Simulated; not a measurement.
## ZrO2 (Cubic zirconia, Fm-3m): in-plane stress against strain, fitted and tested on a withheld row

The database entry behind the starting cell differs from later determinations by our own check (about 0.5 % short), so it need not match the best structure at ambient conditions.

System: ZrO2 (Cubic zirconia, Fm-3m), 2 O and 1 Zr in the cell. From the study “ZrO2 (Cubic zirconia, Fm-3m): modes against biaxial strain in the (001) plane”.

Method: DFT LDA, scalar-relativistic, plane waves, PAW; PAW set soft_1. Settings shared by all rows: cutoff 420 eV, 8×8×8 k-mesh. The PAW files were made for PBE; the program adapts parts of them to the functional of the run, but their partial waves stay those of PBE, an approximation that was not tested in this session. Only the zone centre was solved, so an instability at another wavevector cannot show here.

Stress is positive in compression; energies are extrapolated to zero smearing, and E0 is that at rest; the axis is the normal of the plane; the edges not held and the atoms are relaxed in each cell.

The table, with one value held back:

```
strain (%)  in-plane stress (GPa)
        -4                  29.55
        -3                      ?
        -2                  13.82
        -1                   6.68
         0                   0.00
         1                  -6.24
         2                 -12.06
         3                 -17.48
         4                 -22.51
```

What in-plane stress should the row at strain = -3 % hold? Fit a suitable law to the other rows.

**Law.** Hooke's law makes the stress proportional to the strain at first, and higher-order elasticity bends the line, so a cubic is fitted; stress is positive in compression. In symbols, σ = c0 + c1 x + c2 x² + c3 x³, x in %, with in-plane stress in GPa.

**Fit.** Least squares on 8 rows gives c0 = -1.8227e-4, c1 = -6.4578, c2 = 0.21998 and c3 = -0.0031154.

```
strain (%)  computed      fit  computed − fit
        -4     29.55   29.550           0.000
        -2     13.82   13.820           0.000
        -1      6.68    6.681          -0.001
         0      0.00    0.000           0.000
         1     -6.24   -6.241           0.001
         2    -12.06  -12.061           0.001
         3    -17.48  -17.478          -0.002
         4    -22.51  -22.511           0.001
```

The slope at zero strain gives a biaxial modulus of −100 c1 = 646 GPa in the (001) plane.

**Prediction.** At strain = -3 % the law predicts 21.437 GPa. The computed value is 21.43 GPa, within one unit of its last digit of the prediction. The row lies between fitted rows, so this is an interpolation. The miss is of the size of the rounding of the printed values.

Measured cost of this study's runs, whether or not they are used above (LDA, ZrO2, 3 atoms, k-mesh 8×8×8, cutoff 420 eV), all on 4 threads of Intel Xeon at 2.50GHz (Skylake/Cascade Lake), shared host:

| run | runs | wall time |
| --- | --- | --- |
| cell relaxation | 10 | 4.2 to 19 s each |
| DFPT phonons | 9 | 23 s to 2 min each |

[Logs are printed without paths, hosts, clocks, repeated set-up lines and the standing remarks that a program may print on its own settings, such as how far it seeks lower states.]

[Hosts, paths, dates, database ids (printed as entryN), source tags and the programs' standing remarks are cut or masked in the printed files.]
